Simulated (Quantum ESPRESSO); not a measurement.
## CaO (Lime): electronic free energy of the static lattice less the lowest against volume, fitted and tested on a withheld row

System: CaO (Lime), 1 Ca and 1 O in the cell, space group Fm-3m. From the study “CaO (Lime): from strain to phonon shift”.

Method: DFT LDA, scalar-relativistic, plane waves, PseudoDojo norm-conserving pseudopotentials (Quantum ESPRESSO 7.5). Settings shared by all rows: cutoff 92 Ry, 8×8×8 k-mesh, fixed occupations, SCF threshold 1.00e-12 Ry.

Each row is one run; the cell is scaled evenly and the fractional positions agree within 0.0002.

The table, with one value held back (times on 4 MPI ranks of Intel Xeon Platinum 8488C (Sapphire Rapids), shared host):

| volume (Å³/atom) | electronic free energy of the static lattice less the lowest (meV/atom) | time |
| --- | --- | --- |
| 12.231 | 21.10 | 5.3 s |
| 12.622 | 4.99 | 7.3 s |
| 13.012 | 0.00 | 6.3 s |
| 13.402 | ? | 7.3 s |
| 13.793 | 16.98 | 6.9 s |

Choose a law, fit it, and give the withheld electronic free energy of the static lattice less the lowest (volume = 13.402 Å³/atom).

**Law.** Energy against volume follows the Birch–Murnaghan form, which is a polynomial in the Eulerian strain: second order (which fixes B′ at 4), a parabola in t = (V/13.012)^(−2/3) − 1. In symbols, E = c0 + c1 t + c2 t², with electronic free energy of the static lattice less the lowest in meV/atom.

**Fit.** Least squares on 4 rows gives c0 = -0.020247, c1 = 3.7925 and c2 = 11804.7.

| volume (Å³/atom) | t | computed | fit | computed − fit |
| --- | --- | --- | --- | --- |
| 12.231 | 0.042129 | 21.10 | 21.091 | 0.009 |
| 12.622 | 0.020494 | 4.99 | 5.016 | -0.026 |
| 13.012 | 0 | 0.00 | -0.020 | 0.020 |
| 13.793 | -0.038114 | 16.98 | 16.984 | -0.004 |

The slope vanishes at t = -1.61e-4, so the minimum lies at V = 13.012 × (1 + t)^(−3/2) = 13.02 Å³/atom. There B = V d²E/dV² = (4/9)(1 + t)² (d²E/dt²) / V = 129 GPa.

**Prediction.** At volume = 13.402 Å³/atom, t = -0.019495, so the law predicts 4.392 meV/atom. The computed value is 4.47 meV/atom, 0.078 above the prediction. The row lies between fitted rows, so this is an interpolation.

[Hosts, paths, dates, database ids (printed as entryN), source tags and the programs' standing remarks are cut or masked in the printed files.]
